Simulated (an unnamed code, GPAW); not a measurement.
# MoS2 (model structure): second-harmonic generation and kin

How strongly does MoS2 (model structure) double the frequency of light? The structure is a model built here, which may or may not match a known phase. The cell is first relaxed with the unnamed code.

Calculated with GPAW 26.7.0; DFT, LDA, plane-wave PAW (GPAW data sets), scalar-relativistic, independent-particle second-harmonic generation.

### 1. The starting structure

The cell holds 3 atoms: 1 Mo and 2 S. Cell: a = 3.122 Å, b = 3.122 Å, c = 29.917 Å, α = 90.0°, β = 90.0°, γ = 120.0°. All W replaced by Mo in a single layer of WS2. Vacuum lies along c. The height across the vacuum is the one that the program set for its solve, not the one typed.

### 2. Relaxation

The structure was built or cut out here, so it is relaxed before any spectrum is computed.

This step: DFT, LDA, plane-wave PAW, default files, scalar-relativistic, relaxation (unnamed code).

The input, input.yaml:

```yaml
crystal:
  lattice:
    - [3.1218999099, 2.9e-09, 0.0]
    - [-1.5609499575, 2.7036446286, 0.0]
    - [0.0, 0.0, 19.11892362]
  atoms:
    - { symbol: Mo, position: [0.6666666667, 0.3333333333, 0.5] }
    - { symbol: S, position: [0.0, 0.0, 0.5799877] }
    - { symbol: S, position: [0.0, 0.0, 0.4200123] }
  periodic: [true, true, false]
kpoints:
  mp_grid: { grid: [8, 8, 1] }
scf:
  occupations: { method: fermi_dirac, width: 0.05 }
hamiltonian:
  xc: lda
output:
  forces: true
  stress: true
relax:
  f_tol: 0.02
  max_steps: 50
  cell: {}
```

Command:

```bash
$ dft run input.yaml --threads 1 --pin off --max-ram 4096MiB --backend cpu --events-out ev --progress --plain --runs-dir out
```

Numbers of over 12 decimals in the logs are rounded to 6 here.

Output:

```text
[...]
cell:  # Å, volume = 252.0920 Å³
    - [3.119280, 2.919791237061952e-9, 0.0]
    - [-1.559640, 2.701376, 0.0]
    - [0.0, 0.0, 29.917115]
  atoms:
    - { symbol: Mo, position: [0.666667, 0.333333, 0.319532] }
    - { symbol: S, position: [-4.317533984832897e-17, -1.2335811382928862e-17, 0.371449] }
    - { symbol: S, position: [-4.317533984832897e-17, -1.2335811382928862e-17, 0.267614] }
[key lines of the parts left out:]
SCF converged after 6 iterations
Free energy (F): -6584.777208 eV
Fermi energy:    -5.221389 eV
P = ½ c Tr σ = 0.0307 N/m
```

It took 11 s on 1 thread of Arm Neoverse V2, shared host; peak memory 0.36 GiB.

With the open boundary the program solves in a cell lengthened to 29.9 Å along the normal; volumes below are of that cell.

Step by step:

```csv
step,energy less that of the first step (eV),largest force component (eV/Å),volume (Å³)
1,0.0000,0.4712,252.52
2,-0.0075,0.1918,250.31
3,-0.0107,0.0030,252.09
4*,-0.0107,0.0030,252.09
```

Relaxation steps marked * repeat the geometry before them on a plane-wave basis chosen anew for their cell, so energy and pressure can jump there.

The run keeps the 12 symmetry operations that it works with, so distortions that break them were not tested.

| cell as run | before | after | change |
| --- | --- | --- | --- |
| a (Å) | 3.122 | 3.119 | -0.1 % |
| b (Å) | 3.122 | 3.119 | -0.1 % |

The atoms that moved most (Å, along periodic axes as changes of fractional coordinates times the final cell, across vacuum about the mean position):

| atom | dx | dy | dz | length |
| --- | --- | --- | --- | --- |
| S3 | 0.000 | 0.000 | -0.024 | 0.024 |
| S2 | 0.000 | 0.000 | 0.024 | 0.024 |

The relaxed structure:

```xyz
3
Lattice="3.1193 0.0000 0.0000 -1.5596 2.7014 0.0000 0.0000 0.0000 29.9171" Properties=species:S:1:pos:R:3
Mo    1.5596    0.9005    9.5595
S     0.0000    0.0000   11.1127
S     0.0000    0.0000    8.0062
```

The relaxation ends with a largest force component of 0.0030 eV/Å.

### 3. Ground state

The self-consistent density comes first; it also tells whether there is a gap, which decides the occupations and the need for a Drude term.

This step: DFT, LDA, plane-wave PAW (GPAW data sets), scalar-relativistic, ground state (GPAW 26.7.0).

The cell differs from the one that the last finished run ended in (c 29.917 → 19.119 Å).

The input, gs.py:

```python
from ase import Atoms
from ase.dft.bandgap import bandgap
from gpaw import GPAW, PW, FermiDirac

atoms = Atoms(['Mo', 'S', 'S'],
              cell=[[3.119280259981, 0.000000002893, 0.000000000000],
                    [-1.559640132496, 2.701375945220, 0.000000000000],
                    [0.000000000000, 0.000000000000, 19.118923620000]],
              scaled_positions=[[0.666666666667, 0.333333333333, 0.500000000000],
                                [1.000000000000, 1.000000000000, 0.581240188100],
                                [1.000000000000, 1.000000000000, 0.418759811900]],
              pbc=[True, True, False])
atoms.calc = GPAW(mode=PW(500), xc='LDA', kpts={'size': (8, 8, 1), 'gamma': True},
                  occupations=FermiDirac(0.05), maxiter=150, txt='gs.txt')
print('energy (eV)', atoms.get_potential_energy())
print('Fermi level (eV)', atoms.calc.get_fermi_level())
print('valence electrons', atoms.calc.get_number_of_electrons())
print('gap (eV)', bandgap(atoms.calc, output=None)[0])
print('direct gap (eV)', bandgap(atoms.calc, direct=True, output=None)[0])
atoms.calc.write('gs.gpw')
```

Command:

```bash
$ OMP_NUM_THREADS=1 python gs.py
```

Output:

```text
__  _  _
 | _ |_)|_||  |
 |__||  | ||/\| - 26.7.0

Versions:
  Python: 3.12.14
  ASE:    3.29.0
  Numpy:  2.5.5
  Scipy:  1.18.1
  Libxc:  7.0.0

Input parameters:
  mode=PW(ecut=500.0),
  kpts=MonkhorstPack(size=(8, 8, 1), gamma=True),
  maxiter=150,
  occupations=Occupations(name='fermi-dirac', width=0.05, fixmagmom=False),
  xc=XC(name='LDA')

Diagonalizing LCAO Hamiltonian
Converting LCAO to pw mode

         S

[...]
|         18 |         4.112 |     0.000 |
|         19 |         4.697 |     0.000 |

Gap: 2.140 eV
Transition (v -> c):
  (s=0, k=0, n=12, [0.00, 0.00, 0.00]) -> (s=0, k=6, n=13, [0.38, 0.38, 0.00])
Direct/indirect transitions are different
Direct gap: 2.165 eV
Transition at: (s=0, k=6, n=12, [0.38, 0.38, 0.00])
vacuum-level: 4.457  # V

--- standard output ---
energy (eV) -24.745322
Fermi level (eV) -0.770425
valence electrons 26.0
gap (eV) 2.140429
direct gap (eV) 2.164726
[key lines of the parts left out:]
Converged in 10 steps
Free energy:     -24.745322
dipole moment: (-7.045944, -19.008766, 0.000006)  # |e|*Ang
```

Read-outs, printed or worked out from the files:

* energy: -24.75 eV
* Fermi energy: -0.7704 eV
* gap on the k-mesh: 2.140 eV
* direct gap on the mesh: 2.165 eV
* electrons: 26

There is a gap, 2.14 eV on this mesh (points off the mesh can give less).

### 4. Momentum matrix elements

First the matrix elements, on the mesh without point-group folding.

This step: DFT, LDA, plane-wave PAW (GPAW data sets), scalar-relativistic, bands at fixed density, momentum matrix elements (GPAW 26.7.0).

The input, nlo.py:

```python
from ase.dft.bandgap import bandgap
from gpaw import GPAW, FermiDirac
from gpaw.nlopt.matrixel import make_nlodata

calc = GPAW('gs.gpw').fixed_density(kpts={'size': (24, 24, 1), 'gamma': True}, nbands=32, convergence={'bands': 26},
                                    occupations=FermiDirac(0.001), symmetry={'point_group': False, 'time_reversal': True}, txt='nlo.txt')
print('gap (eV)', bandgap(calc, output=None)[0])
print('direct gap (eV)', bandgap(calc, direct=True, output=None)[0])
print('top band over the Fermi level (eV)', min(calc.get_eigenvalues(kpt=k)[25] for k in range(len(calc.get_ibz_k_points()))) - calc.get_fermi_level())
calc.write('nlo.gpw', mode='all')
make_nlodata('nlo.gpw', ni=0, nf=26).write('mml.npz')
```

Command:

```bash
$ OMP_NUM_THREADS=1 python nlo.py
```

Output:

```text
Diagonalizing LCAO Hamiltonian
Converting LCAO to pw mode
convergence criteria:
- Maximum integral of absolute [eigenst]ate change: 4e-08 eV^2 / valence electron
maximum number of iterations: 150

SCF iterations
|iter     |      energy | eigst |  dens |
|iter:   1||             | +2.35 |       |
|iter:   2||             | +1.05 |       |
|iter:   3||             | +0.16 |       |
[...]
|iter:  10||             | -6.25 |       |
|iter:  11||             | -6.89 |       |
|iter:  12||             | -7.44c|       |
SCF steps: 12
  __  _  _
 | _ |_)|_||  |
[...]
Versions:
  Python: 3.12.14
  ASE:    3.29.0
  Numpy:  2.5.5
  Scipy:  1.18.1
  Libxc:  7.0.0

Input parameters:
  mode=PW(ecut=500.0),
  convergence={'bands': 26},
  gpts=array([ 18,  18, 100]),
  kpts=MonkhorstPack(size=(24, 24, 1), gamma=True),
  maxiter=150,
  nbands=32,
  occupations=Occupations(name='fermi-dirac', width=0.001, fixmagmom=False),
  parallel={},
  symmetry=Symmetry(point_group=False),
  xc=XC(name='LDA')

--- standard output ---
gap (eV) 1.849184
direct gap (eV) 1.849184
top band over the Fermi level (eV) 9.960122
Calculating momentum matrix elements for spin channel 0.
```

Numbers from this step:

* direct gap on the mesh: 1.849 eV

### 5. Second-harmonic generation

The second-order response, which needs sums over three bands.

This step: DFT, LDA, plane-wave PAW (GPAW data sets), scalar-relativistic, independent-particle second-harmonic generation (GPAW 26.7.0).

The input, shg.py:

```python
import numpy as np
from gpaw.mpi import world
from gpaw.nlopt.basic import NLOData
from gpaw.nlopt.shg import get_shg

nlodata = NLOData.load('mml.npz', comm=world)
w = np.linspace(0.05, 6, 121)
for pol in ['xxy']:
    x = get_shg(nlodata, freqs=w, eta=0.1, pol=pol, eshift=0, gauge='lg', out_name=f'shg_{pol}.npy')
    np.savetxt(f'shg_{pol}.txt', np.c_[w, x[1].real * 1e12, x[1].imag * 1e12], fmt='%.5g', header='eV, Re and Im chi(2) in pm/V')
```

Command:

```bash
$ OMP_NUM_THREADS=1 python shg.py
```

Output:

```text

--- standard output ---
Calculating SHG spectrum (in 1 cores).
Calculation in the lg gauge for element xxy.
```

Read-outs, printed or worked out from the files:

- largest chi(2) component at low energy: 72.04 nm pm/V
- largest chi(2) at a resonance: 485.2 nm pm/V

|χ(2)(−2ω;ω,ω)|, xxy against pump photon energy:

| pump photon energy (eV) | \|χ(2)(−2ω;ω,ω)\|, xxy (nm pm/V) |
| --- | --- |
| 0.2 | 75.1 |
| 0.4 | 86.2 |
| 0.6 | 112 |
| 0.8 | 175 |
| 1.0 | 258 |
| 1.2 | 238 |
| 1.4 | 415 |
| 1.6 | 220 |
| 1.8 | 293 |
| 2.0 | 422 |
| 2.2 | 417 |
| 2.4 | 322 |
| 2.6 | 382 |
| 2.8 | 484 |
| 3.0 | 343 |
| 3.2 | 434 |
| 3.4 | 279 |
| 3.6 | 174 |
| 3.8 | 148 |
| 4.0 | 56.4 |
| 4.2 | 90.6 |
| 4.4 | 81.4 |
| 4.6 | 59.1 |
| 4.8 | 56.6 |
| 5.0 | 31.6 |
| 5.2 | 24.0 |
| 5.4 | 42.5 |
| 5.6 | 44.7 |
| 5.8 | 50.1 |
| 6.0 | 53.8 |

### 6. Shift current

The shift current is the intrinsic part of the bulk photovoltaic effect.

This step: DFT, LDA, plane-wave PAW (GPAW data sets), scalar-relativistic, independent-particle shift current (GPAW 26.7.0).

The input, shift.py:

```python
import numpy as np
from gpaw.mpi import world
from gpaw.nlopt.basic import NLOData
from gpaw.nlopt.shift import get_shift

nlodata = NLOData.load('mml.npz', comm=world)
w = np.linspace(0.0, 8, 121)
for pol in ['xxy']:
    x = get_shift(nlodata, freqs=w, eta=0.1, pol=pol, eshift=0, Etol=0.01, out_name=f'shift_{pol}.npy')
    np.savetxt(f'shift_{pol}.txt', np.c_[w, x[1].real * 1e6], fmt='%.5g', header='eV, sigma in uA/V^2')
```

Command:

```bash
$ OMP_NUM_THREADS=1 python shift.py
```

Output:

```text

--- standard output ---
Calculating shift current (in 1 cores).
Calculation for element xxy.
```

Read-outs, printed or worked out from the files:

| Quantity | Value |
| --- | --- |
| largest shift conductivity in size | 31.79 nm uA/V² |

Shift-current conductivity, xxy against photon energy:

photon energy (eV), shift-current conductivity, xxy (nm uA/V²) and a bar from the least value:
```
     0.00        0.0 ######################
     0.25        0.0 ######################
     0.50       -0.1 ######################
     0.75       -0.1 ######################
     1.00       -0.2 ######################
     1.25       -0.4 ######################
     1.50       -0.8 #####################
     1.75       -2.6 ####################
     2.00       -8.9 ################
     2.25       -8.3 ################
     2.50       -9.2 ###############
     2.75      -30.4 
     3.00       -7.4 #################
     3.25       11.1 ##############################
     3.50        8.1 ############################
     3.75      -24.2 ####
     4.00      -12.3 #############
     4.25       -8.0 ################
     4.50      -10.2 ###############
     4.75       -5.2 ##################
     5.00        2.4 ########################
     5.25        5.0 ##########################
     5.50        2.9 ########################
     5.75        6.2 ##########################
     6.00       11.2 ##############################
     6.25        2.8 ########################
     6.50        1.4 #######################
     6.75        4.1 #########################
     7.00        6.1 ##########################
     7.25        4.9 #########################
     7.50        3.6 #########################
     7.75        7.4 ###########################
     8.00        5.2 ##########################
```

### 7. Broadening in the shift current, 0.2 eV

The broadening is typed; it stands in for lifetimes and for the finite mesh, and it sets peak heights.

The input, shift.py:

```python
import numpy as np
from gpaw.mpi import world
from gpaw.nlopt.basic import NLOData
from gpaw.nlopt.shift import get_shift

nlodata = NLOData.load('mml.npz', comm=world)
w = np.linspace(0.0, 8, 121)
for pol in ['xxy']:
    x = get_shift(nlodata, freqs=w, eta=0.2, pol=pol, eshift=0, Etol=0.01, out_name=f'shift_{pol}.npy')
    np.savetxt(f'shift_{pol}.txt', np.c_[w, x[1].real * 1e6], fmt='%.5g', header='eV, sigma in uA/V^2')
```

Command:

```bash
$ OMP_NUM_THREADS=1 python shift.py
```

Output:

```text

--- standard output ---
Calculating shift current (in 1 cores).
Calculation for element xxy.
```

This step gave:

```
largest shift conductivity in size : 18.99 nm uA/V²
```

Table of shift-current conductivity, xxy by photon energy:

```
photon energy (eV)  shift-current conductivity, xxy (nm uA/V²)
              0.00                                           0
              0.25                                     -0.0762
              0.50                                      -0.163
              0.75                                      -0.277
              1.00                                      -0.445
              1.25                                      -0.743
              1.50                                       -1.40
              1.75                                       -3.37
              2.00                                       -6.69
              2.25                                       -7.68
              2.50                                       -10.8
              2.75                                       -18.7
              3.00                                       -7.86
              3.25                                        5.55
              3.50                                        1.48
              3.75                                       -14.7
              4.00                                       -9.87
              4.25                                       -8.12
              4.50                                       -7.96
              4.75                                       -4.06
              5.00                                        1.28
              5.25                                        3.78
              5.50                                        3.40
              5.75                                        5.51
              6.00                                        7.89
              6.25                                        3.95
              6.50                                        2.34
              6.75                                        3.77
              7.00                                        5.09
              7.25                                        4.43
              7.50                                        4.27
              7.75                                        6.00
              8.00                                        4.99
```

### 8. Outcome

| Property | Result |
| --- | --- |
| largest chi(2) component at low energy (second-harmonic generation, xxy) | 72.0 nm pm/V |
| largest shift conductivity in size (shift current) | 31.8 nm uA/V² |
| largest shift conductivity in size (broadening in the shift current, 0.2 eV) | 19.0 nm uA/V² |

The largest component at low energy is 72.0 nm pm/V; the highest resonance of the components run reaches 485 nm pm/V on the program's fine grid, a height that hangs on mesh and broadening. Heights and fine structure depend on the k-mesh and the broadening typed. These are independent-particle sums without local fields or excitons, and a gap that is too small makes χ(2) too large. The scripts print values over the cell's volume; the tables give them times the cell height, 1.91 nm. Besides steps told in other documents, this task had 1 step that the program refused or didn't finish; those not told in a step above aren't shown.

[Machine, clock and banner lines and Python warnings are left out of the logs.]

[Logs are printed without paths, hosts, clocks, repeated set-up lines and the standing remarks that a program may print on its own settings, such as how far it seeks lower states.]

[Hosts, paths, dates, database ids (printed as entryN), source tags and the programs' standing remarks are cut or masked in the printed files.]
